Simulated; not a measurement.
# BaBi3 (Pm-3m): electron–phonon coupling and resistivity, part 2 of 3

Aim: how strongly do electrons couple to phonons in BaBi3 (Pm-3m), and what resistivity does that give?

DFT PBEsol, scalar-relativistic, plane waves, PAW.

So far. Step 2 (Relaxing cell and atoms): The largest force is now zero by symmetry and the largest stress component 0.030 GPa, small enough for phonons. The relaxed cell has a = 5.055 Å (conventional setting).

### Step 3. Phonons: q 2×2×2, k 4×4×4

Couplings are defined for a stable lattice alone, so phonons come first.

Contents of input.yaml:

```yaml
crystal:
  lattice:
    - [5.0549891247, 0.0, 0.0]
    - [0.0, 5.0549891247, 0.0]
    - [0.0, 0.0, 5.0549891247]
  atoms:
    - { symbol: Ba, position: [0.0, 0.0, 0.0] }
    - { symbol: Bi, position: [0.0, 0.5, 0.5] }
    - { symbol: Bi, position: [0.5, 0.0, 0.5] }
    - { symbol: Bi, position: [0.5, 0.5, 0.0] }
kpoints:
  mp_grid: { grid: [4, 4, 4] }
hamiltonian:
  xc: pbesol
scf:
  occupations: { method: methfessel_paxton, width: 0.2 }
output:
  eigenvalues: true
phonons:
  method: dfpt
  qmesh: [2, 2, 2]
  temperatures: { t_max: 1000, t_step: 50 }
  qpath:
    path:
      - [[0.0, 0.0, 0.0], [0.0, 0.5, 0.0], [0.5, 0.5, 0.0], [0.0, 0.0, 0.0], [0.5, 0.5, 0.5], [0.0, 0.5, 0.0]]
      - [[0.5, 0.5, 0.5], [0.5, 0.5, 0.0]]
    npoints: 10
```

Command:

```bash
$ dft run input.yaml --threads 8 --pin off --max-ram 16384MiB --backend cpu --events-out ev --progress --plain --runs-dir out
```

Numbers of over 12 decimals in the logs are rounded to 6 here.

Log:

```text
[...]
Crystal: 4 atoms, lattice volume = 129.170 Å³
Basis set: ecut = 420 eV, 2517 PW (Γ), exchange–correlation on 72×72×72 points (8 copies of the dense FFT grid, shifted against one another)
Bands: 33, of which v1, the nominal top of the filled ones, is band 28 counted from 1 (27 counted from 0)
Symmetry: 48 space group operations
k-points: 10 of 64
[...]
SCF iter   1: F=—  HF=-42590.912292 eV  |F-HF|=—  |Δ(HF+E_count)|=         —  Δρ=2.14e-3  dr2=1.02e-2  ethr=1.77e-3  ⟨swp⟩=8.2  Hψ=1580  notcnv=0
[...]
SCF iter   8: F=-42590.907939 eV  HF=-42590.907939 eV  |F-HF|=0.00e0  |Δ(HF+E_count)|=  1.16e-10  S|Δr|=    0.00e0  Δρ=7.05e-8  dr2=8.55e-12  ethr=1.00e-12  ⟨swp⟩=10.1  Hψ=2089  notcnv=0
SCF 1 converged in 8 iterations: F = -42590.907939 eV  dr2 = 8.55e-12
[...]
phonons: the bands overlap, so this run is a metal and interpolates without the dipole-dipole term. If the crystal is really an insulator or semiconductor, its LO-TO splitting is missing
NSCF: frozen V_eff on 10 k-points
[...]
DFPT response loops at q = (0, 0, 0) (fractional): preconditioner auto → Kerker (q_TF=auto, 2.366 Å⁻¹) (partly filled bands, converged f_vac=0.000); β = 1.00, the filter's whole step (`scf.mixing.beta` (0.50) is not read by the response loops under this deck's `scf.mixing.preconditioner`; to damp them name `kerker` or `kerker_dos`, under which they read `scf.mixing.beta`, and type it under 1.00, their step now; both keys bind the ground state too); Broyden in place of MSR1
[...]
SCF converged after 8 iterations
Stability not checked: this state was not tested for a lower state beside it, because cold or Methfessel-Paxton smearing, or corrected tetrahedra, fill the levels in a way that the test cannot read (fill_not_monotonic; see scf.lower_state_search)
Free energy (F): -42590.907939 eV
[...]
Internal energy: -42590.902808 eV  (E = F + TS)
E sigma→0 (E₀):  -42590.906656 eV
Entropy (-TS):   -0.005131 eV (-1.283 meV/atom)
Fermi energy:    11.244955 eV
[...]
--- Band table (eV; the first three rows and the last of 10) ---
  k-point 0: bands = [... 24 lower, 8.1818, 11.5010, 11.5010, 11.5010, 13.0376, 13.0376, 13.5934, 13.7746, ... 1 higher]
  k-point 1: bands = [... 24 lower, 8.6599, 10.0879, 10.8187, 10.8187, 12.4196, 13.5873, 13.5873, 13.7856, ... 1 higher]
  k-point 2: bands = [... 24 lower, 9.3699, 9.7288, 10.5188, 10.5188, 10.7272, 12.9071, 12.9071, 14.0106, ... 1 higher]
  k-point 9: bands = [... 24 lower, 8.2835, 8.2835, 14.0682, 14.3155, 14.3155, 14.3155, 14.6435, 14.6435, ... 1 higher]
--- Phonons (Γ-DFPT): 3 representative perturbations + reference (Σ response iterations 9) ---
  ASR residual: 9.671e-5 → 0.000e0 eV/Å²; symmetrization residual: 1.071e-5 eV/Å²
  ASR residual per site (eV/Å²): 3.56e-5 9.67e-5 9.67e-5 9.67e-5
  Γ frequencies (cm⁻¹): 0.00 0.00 0.00 40.08 40.08 40.08 71.67 71.67 71.67 111.75 111.75 111.75
--- Phonons (arbitrary-q DFPT): 4 irreducible q on the 2×2×2 mesh ---
  q = [0.0000, 0.0000, 0.0000] (star 1, of the zone-centre solve; hermiticity 4.42e-6, symmetrization 2.73e-12): -0.00 0.00 0.00 40.08 40.08 40.08 71.67 71.67 71.67 111.75 111.75 111.75
  q = [0.0000, 0.0000, -0.5000] (star 3, 7 solved perturbations in 171 linear systems a pass and spin channel, the states on 27 of 64 k-point pairs; hermiticity 4.15e-6, symmetrization 6.71e-12): 32.78 32.78 39.24 50.62 50.62 66.16 66.16 72.67 73.17 84.55 105.97 105.97
[...]
sum rule: each row above includes the acoustic sum rule's correction from the zone centre's row sums; it moved no ω² by more than (0.35 cm⁻¹)²
  mesh force constants: q→R imaginary residual 2.06e-17; ASR residual 9.671e-5 → 0.000e0 eV/Å²; symmetrization residual 4.441e-15 eV/Å²
  interpolated dispersion: 62 rows × 12 modes
  density of states and harmonic sums: on the 12×12×12 q-mesh, interpolated from the force constants of a 2×2×2 supercell (no non-analytic term)
  largest difference from the sums on the solved wave vectors: F 1.07e-1 eV, S 1.40e-4 and C_V 3.22e-5 eV/K
  zero-point energy: 0.048102 eV/cell   skipped modes (ω ≤ 0): 3   left out of the sums: 1.45e-4 of the cell's modes: C_V's classical limit lies that fraction below 3 k_B per atom; for a crystal, a wire or a layer, F and S can be off by more, and a phonons.interpolated_qmesh denser along its periods is the remedy for the sampling
```

Elapsed: 37 s, on 8 threads of Arm Neoverse V2, shared host; peak memory 0.93 GiB.

Reading the cycles: dr2 is the Hartree energy of the density residual (eV), the measure of convergence; HF is the Harris–Foulkes estimate of the energy, which meets the free energy F at convergence.

Numbers from this step:

| Item | Value |
| --- | --- |
| zero point energy | 0.04810 eV/cell |
| share of imaginary modes in the plain interpolation between solved wavevectors | 0 |
| highest frequency, solved or plainly interpolated | 113.4 cm⁻¹ |
| Debye temperature (second moment) | 131 K |

Solved on the 2×2×2 mesh alone; all other wavevectors are interpolated. Phonon branches along the path, in cm⁻¹:

```
    point  branch 1  branch 2  branch 3  branch 4  branch 9  branch 10  branch 11  branch 12
        Γ         0         0         0        40        72        112        112        112
  halfway        24        24        33        43        72        102        109        109
        X        33        33        39        51        73         85        106        106
  halfway        17        41        48        52        71         98        102        109
        M         9        46        46        48        69         84        112        112
  halfway        16        33        38        47        71        101        103        110
        Γ         0         0         0        40        72        112        112        112
  halfway        25        25        40        40        70         94        109        109
        R        24        24        37        37        74        113        113        113
  halfway        22        32        40        45        70        102        107        109
        X        33        33        39        51        73         85        106        106
jump to R        24        24        37        37        74        113        113        113
  halfway        18        35        41        41        69        103        112        112
        M         9        46        46        48        69         84        112        112
```

Lowest modes at the softest wavevector of the mesh. The modes at q = (0.500, 0.000, 0.500) (shares of kinetic energy by element, %):

```
mode  frequency (cm⁻¹)  Ba %  Bi %
   1               8.8     0   100
   2              45.8    30    70
   3              45.8    30    70
   4              47.5     0   100
   5              60.1     0   100
   6              67.1     0   100
```

Displacements in mode 1 (8.8 cm⁻¹), the largest set to 1, in the home cell:
```
Ba1  0.00  0.00  0.00
Bi2  1.00  0.00  0.00
Bi3  0.00  0.00  0.00
Bi4  0.00  0.00 -1.00
```

Displacements in mode 6 (67.1 cm⁻¹), the largest set to 1, in the home cell:
```
Ba1  0.00  0.00  0.00
Bi2  0.00  0.00  1.00
Bi3  0.00  0.00  0.00
Bi4 -1.00  0.00  0.00
```

Among the solved wavevectors the lowest mode, translations apart, is 8.8 cm⁻¹, so these are real on this k mesh.

### Step 4. Resistivity: q 2×2×2, k 4×4×4, scattering 8×8×8

The cheapest meshes give a first estimate and the cost of a run.

input.yaml: that of step 3 with these lines changed.

```diff
@@ -27 +27,6 @@
     npoints: 10
+  electrical_resistivity:
+    mesh: [8, 8, 8]
+    temperatures: [20.0, 50.0, 80.0, 100.0, 150.0, 200.0, 273.0, 300.0, 400.0, 500.0, 600.0, 800.0]
+  superconductivity: { mesh: [8, 8, 8], eliashberg_equations: false }
+  electron_occupations: "off"
```

Log:

```text
[...]
Crystal: 4 atoms, lattice volume = 129.170 Å³
Basis set: ecut = 420 eV, 2517 PW (Γ), exchange–correlation on 72×72×72 points (8 copies of the dense FFT grid, shifted against one another)
Bands: 33, of which v1, the nominal top of the filled ones, is band 28 counted from 1 (27 counted from 0)
Symmetry: 48 space group operations
k-points: 10 of 64
[...]
SCF iter   1: F=—  HF=-42590.912292 eV  |F-HF|=—  |Δ(HF+E_count)|=         —  Δρ=2.14e-3  dr2=1.02e-2  ethr=1.77e-3  ⟨swp⟩=8.2  Hψ=1580  notcnv=0
[...]
SCF iter   8: F=-42590.907939 eV  HF=-42590.907939 eV  |F-HF|=0.00e0  |Δ(HF+E_count)|=  1.16e-10  S|Δr|=    0.00e0  Δρ=7.05e-8  dr2=8.55e-12  ethr=1.00e-12  ⟨swp⟩=10.1  Hψ=2089  notcnv=0
SCF 1 converged in 8 iterations: F = -42590.907939 eV  dr2 = 8.55e-12
[...]
SCF iter   1: F=—  HF=-42590.912292 eV  |F-HF|=—  |Δ(HF+E_count)|=         —  Δρ=2.14e-3  dr2=1.02e-2  ethr=1.77e-3  ⟨swp⟩=8.2  Hψ=1580  notcnv=0
[...]
SCF iter   8: F=-42590.907939 eV  HF=-42590.907939 eV  |F-HF|=7.28e-12  |Δ(HF+E_count)|=  3.27e-10  S|Δr|=    0.00e0  Δρ=7.04e-8  dr2=8.46e-12  ethr=1.00e-12  ⟨swp⟩=3.9  Hψ=1097  notcnv=0
SCF 2 converged in 8 iterations: F = -42590.907939 eV  dr2 = 8.46e-12
[...]
SCF converged after 8 iterations
[...]
Free energy (F): -42590.907939 eV
[...]
Internal energy: -42590.902808 eV  (E = F + TS)
E sigma→0 (E₀):  -42590.906656 eV
Entropy (-TS):   -0.005131 eV (-1.283 meV/atom)
Fermi energy:    11.244955 eV
[...]
--- Band table (eV; the first three rows and the last of 10) ---
  k-point 0: bands = [... 24 lower, 8.1818, 11.5010, 11.5010, 11.5010, 13.0376, 13.0376, 13.5934, 13.7746, ... 1 higher]
  k-point 1: bands = [... 24 lower, 8.6599, 10.0879, 10.8187, 10.8187, 12.4196, 13.5873, 13.5873, 13.7856, ... 1 higher]
  k-point 2: bands = [... 24 lower, 9.3699, 9.7288, 10.5188, 10.5188, 10.7272, 12.9071, 12.9071, 14.0106, ... 1 higher]
  k-point 9: bands = [... 24 lower, 8.2835, 8.2835, 14.0682, 14.3155, 14.3155, 14.3155, 14.6435, 14.6435, ... 1 higher]
[...]
ASR residual: 9.196e-5 → 0.000e0 eV/Å²; symmetrization residual: 1.793e-7 eV/Å²
  ASR residual per site (eV/Å²): 2.79e-5 9.20e-5 9.20e-5 9.20e-5
[...]
--- Phonons (arbitrary-q DFPT): 4 irreducible q on the 2×2×2 mesh ---
[...]
interpolated dispersion: 62 rows × 12 modes
[...]
--- Electrical resistivity: potentials and phonons of a 2×2×2 supercell ---
  scattering by harmonic phonons alone, with no dipole-dipole term; scattering by other electrons, impurities, surfaces and spin disorder is left out, and so is spin–orbit coupling
  the resistivity is that of a variational response, whose dependence on the energy is improved iteratively
  at the Fermi level of each mesh (of a tensor a third of its trace):
           mesh   spin    states/(eV spin)  plasma energy (eV)         λ      λ_tr    ħω_log (meV)
          8×8×8                     1.0466              6.0721    1.1502    1.2239           4.001
          4×4×4                     0.9312              5.0313    1.0082    1.0851           4.189
  resistivity on the deck's mesh, µΩ·cm:
     T (K)       trace/3  mesh converged            xx            yy            zz    lowest order   relaxation time
     20.00      1.2969e0              no      1.2969e0      1.2969e0      1.2969e0        1.5529e0          1.1920e0
     50.00      5.4757e0              no      5.4757e0      5.4757e0      5.4757e0        5.9035e0          5.0180e0
     80.00      9.5552e0              no      9.5552e0      9.5552e0      9.5552e0        1.0181e1          8.7759e0
    100.00      1.2206e1              no      1.2206e1      1.2206e1      1.2206e1        1.2978e1          1.1218e1
    150.00      1.8743e1              no      1.8743e1      1.8743e1      1.8743e1        1.9899e1          1.7242e1
    200.00      2.5249e1              no      2.5249e1      2.5249e1      2.5249e1        2.6800e1          2.3235e1
    273.00      3.4770e1              no      3.4770e1      3.4770e1      3.4770e1        3.6912e1          3.2010e1
    300.00      3.8305e1              no      3.8305e1      3.8305e1      3.8305e1        4.0668e1          3.5269e1
    400.00      5.1458e1              no      5.1458e1      5.1458e1      5.1458e1        5.4649e1          4.7398e1
    500.00      6.4693e1              no      6.4693e1      6.4693e1      6.4693e1        6.8713e1          5.9608e1
    600.00      7.7993e1              no      7.7993e1      7.7993e1      7.7993e1        8.2841e1          7.1878e1
    800.00      1.0478e2              no      1.0478e2      1.0478e2      1.0478e2        1.1130e2          9.6630e1
  mean free path at 20 K (of a tensor a third of its trace): 130 nm by what each carries, 103 by the Fermi surface alone
  Hall coefficient in a weak field at 20 K (a third of the trace): 2.531e-10 m³/C (how far it moves between the two finest meshes is not known); by each state's relaxation time: 2.492e-10 m³/C; by a constant relaxation time: 1.496e-10 m³/C
[...]
the resistivity times a path that all electrons share, by the Fermi surface of the deck's mesh alone (a third of the trace): 1.340e-15 Ω·m²
  not converged in the mesh (λ; λ_tr; the resistivity at 20 K by 25.23 %; the resistivity at 50 K by 27.87 %; the resistivity at 80 K by 30.70 %; the resistivity at 100 K by 32.18 %; the resistivity at 150 K by 34.54 %; the resistivity at 200 K by 35.74 %; the resistivity at 273 K by 36.50 %; the resistivity at 300 K by 36.61 %; the resistivity at 400 K by 36.58 %; the resistivity at 500 K by 36.20 %; the resistivity [...]
  vibrations of 8 cells: unjudged by the run; compare a larger repeat
  the changes of the potential over all sites missed a rigid shift's by 0.00 % (the site terms' by 0.04 %)
  between the force constants' wavevectors the phonons are obtained by Fourier interpolation alone: phonons.electron_occupations is off
--- Superconductivity: potentials and phonons of a 2×2×2 supercell ---
  pairing by harmonic phonons, in the closed forms alone; spin fluctuations are left out, and so is spin–orbit coupling
           mesh         λ    ħω_log (meV)  μ* declared at (meV)
          8×8×8    1.1502           4.001                5.773
          4×4×4    1.0082           4.189                6.017
  λ by the species' shares of the modes' patterns: Ba 0.1282, Bi 1.0220
  transition temperature on the deck's mesh (K), isotropic and anisotropic, restricted to the Fermi surface (FSR) and over the full bandwidth (FBW), and the last with the density of states resolved in a narrower window:
        μ*   McMillan   Allen–Dynes      iso. FSR      iso. FBW    aniso. FSR    aniso. FBW  narrow window
      0.08      4.257         4.699             -             -             -             -              -
      0.10      3.940         4.309             -             -             -             -              -
      0.12      3.627         3.934             -             -             -             -              -
      0.13      3.472         3.752             -             -             -             -              -
      0.14      3.318         3.574             -             -             -             -              -
      0.16      3.014         3.227             -             -             -             -              -
      0.20      2.427         2.574             -             -             -             -              -
  not judged without the Eliashberg equations: between neighbouring meshes, the two finest first, λ moves by 12.35 %
  vibrations of 8 cells: unjudged by the run; compare a larger repeat
[...]
```

It took 59 s on 8 threads; peak memory 1.5 GiB.

Numbers from this step:

```yaml
resistivity_at_300_k: 38.3 μΩ cm
coupling_constant_lambda: 1.15
density_of_states_at_the_fermi_level: 1.047 states/eV a spin and cell
log_mean_phonon_energy_omega_log: 4.001 meV
transport_coupling_constant_lambda_tr: 1.224, 1.224, 1.224 (xx, yy, zz)
drude_plasma_energy: 6.072, 6.072, 6.072 eV (xx, yy, zz)
resistivity_times_mean_free_path: 13.4, 13.4, 13.4 × 10⁻¹⁶ Ω m² (xx, yy, zz)
second_moment_phonon_energy_omega: 5.773 meV
```

The Eliashberg function α²F has structure finer than the step of the table below, so its rows give means over 0.5 meV, whole bins alone (the curve runs from 0.055 to 14.0 meV). Peaks (meV: height): α²F 2.58: 0.435, 5.00: 0.662, 7.30: 0.304, 8.51: 1.29, 12.03: 0.247, 13.56: 0.485; α²F tr 2.58: 0.471, 5.00: 0.769, 7.30: 0.352, 8.51: 1.24, 12.03: 0.206, 13.56: 0.436.

Eliashberg function α²F against phonon energy; means over each step:

```
phonon energy (meV)      α²F   α²F tr
                0.5   4.4e-5   1.8e-5
                1.0  0.00714  0.00646
                1.5    0.147    0.142
                2.0    0.278    0.295
                2.5    0.409    0.444
                3.0    0.184    0.187
                3.5    0.121    0.124
                4.0    0.210    0.227
                4.5    0.194    0.225
                5.0    0.551    0.643
                5.5    0.478    0.558
                6.0    0.276    0.320
                6.5    0.166    0.198
                7.0    0.237    0.289
                7.5    0.249    0.285
                8.0    0.160    0.190
                8.5    0.842    0.813
                9.0    0.259    0.219
                9.5        0        0
               10.0        0        0
               10.5   6.4e-4   6.5e-4
               11.0  0.00881  0.00840
               11.5   0.0433   0.0385
               12.0    0.180    0.149
               12.5   0.0981   0.0788
               13.0    0.175    0.145
               13.5    0.318    0.283
```

Some states were left unconverged by the eigensolver. By its own test the run is not converged in the mesh. λ = 1.15 and 38.3 μΩ cm at 300 K. The run's own test puts 37 % between its two finest meshes on the component of the resistivity at 300 K that moves most, so it is not converged. By the run's own test λ moves by 12 % between its two finest scattering meshes.

### Step 5. Resistivity: q 2×2×2, k 4×4×4, scattering 8×8×8 (run 2)

The next rung changes the phonon self-energy between the q points, now taken in.

input.yaml: that of step 4 with these lines changed.

```diff
@@ -30,3 +30,2 @@
     temperatures: [20.0, 50.0, 80.0, 100.0, 150.0, 200.0, 273.0, 300.0, 400.0, 500.0, 600.0, 800.0]
-  superconductivity: { mesh: [8, 8, 8], eliashberg_equations: false }
-  electron_occupations: "off"
+  superconductivity: { mesh: [8, 8, 8] }
```

Log:

```text
[...]
Crystal: 4 atoms, lattice volume = 129.170 Å³
Basis set: ecut = 420 eV, 2517 PW (Γ), exchange–correlation on 72×72×72 points (8 copies of the dense FFT grid, shifted against one another)
Bands: 33, of which v1, the nominal top of the filled ones, is band 28 counted from 1 (27 counted from 0)
Symmetry: 48 space group operations
k-points: 10 of 64
[...]
gaps at the Fermi level over the full bandwidth under μ* = 0.1, 1.211 K: 0.600 to 1.069 meV
[...]
not converged in the mesh (λ, the transition temperature): between neighbouring meshes, the two finest first, λ moves by 10.37 % and the anisotropic transition temperature over the full bandwidth at μ* = 0.13 by 14.33 %; converged means that the two finest part by at most 2.00 % and 5.00 %
  vibrations of 8 cells: unjudged by the run; compare a larger repeat
[...]
[key lines of the parts left out:]
SCF converged after 8 iterations
Free energy (F): -42590.907939 eV
Fermi energy:    11.244955 eV
```

Wall time 3 min (8 threads); peak memory 5.7 GiB; 22 min of CPU time.

Numbers from this step:

| Item | Value |
| --- | --- |
| resistivity at 300 K | 41.41 μΩ cm |
| coupling constant λ | 1.165 |
| log mean phonon energy ħω_log | 4.581 meV |
| transport coupling constant λ_tr | 1.294, 1.294, 1.294 (xx, yy, zz) |
| second-moment phonon energy ħω₂ | 5.736 meV |

The run reports squared frequencies that differ by up to 49 % between the solve mesh and the fine mesh. Some states were left unconverged by the eigensolver. By its own test the run is not converged in the mesh. λ = 1.17 and 41.4 μΩ cm at 300 K, against 1.15 and 38.3 in the run with q 2×2×2, k 4×4×4, scattering 8×8×8 (+1.3 % and +8.1 %). The run's own test puts 36 % between its two finest meshes on the component of the resistivity at 300 K that moves most, more than that change; on the next coarser mesh the mean ρ changes by +7.7 % between the two runs, against +8.1 % on the finest. By the run's own test λ moves by 10 % between its two finest scattering meshes.

(Continued in part 3 of 3.)

[Logs are printed without paths, hosts, clocks, repeated set-up lines and the standing remarks that a program may print on its own settings, such as how far it seeks lower states.]

[Hosts, paths, dates, database ids (printed as entryN), source tags and the programs' standing remarks are cut or masked in the printed files.]
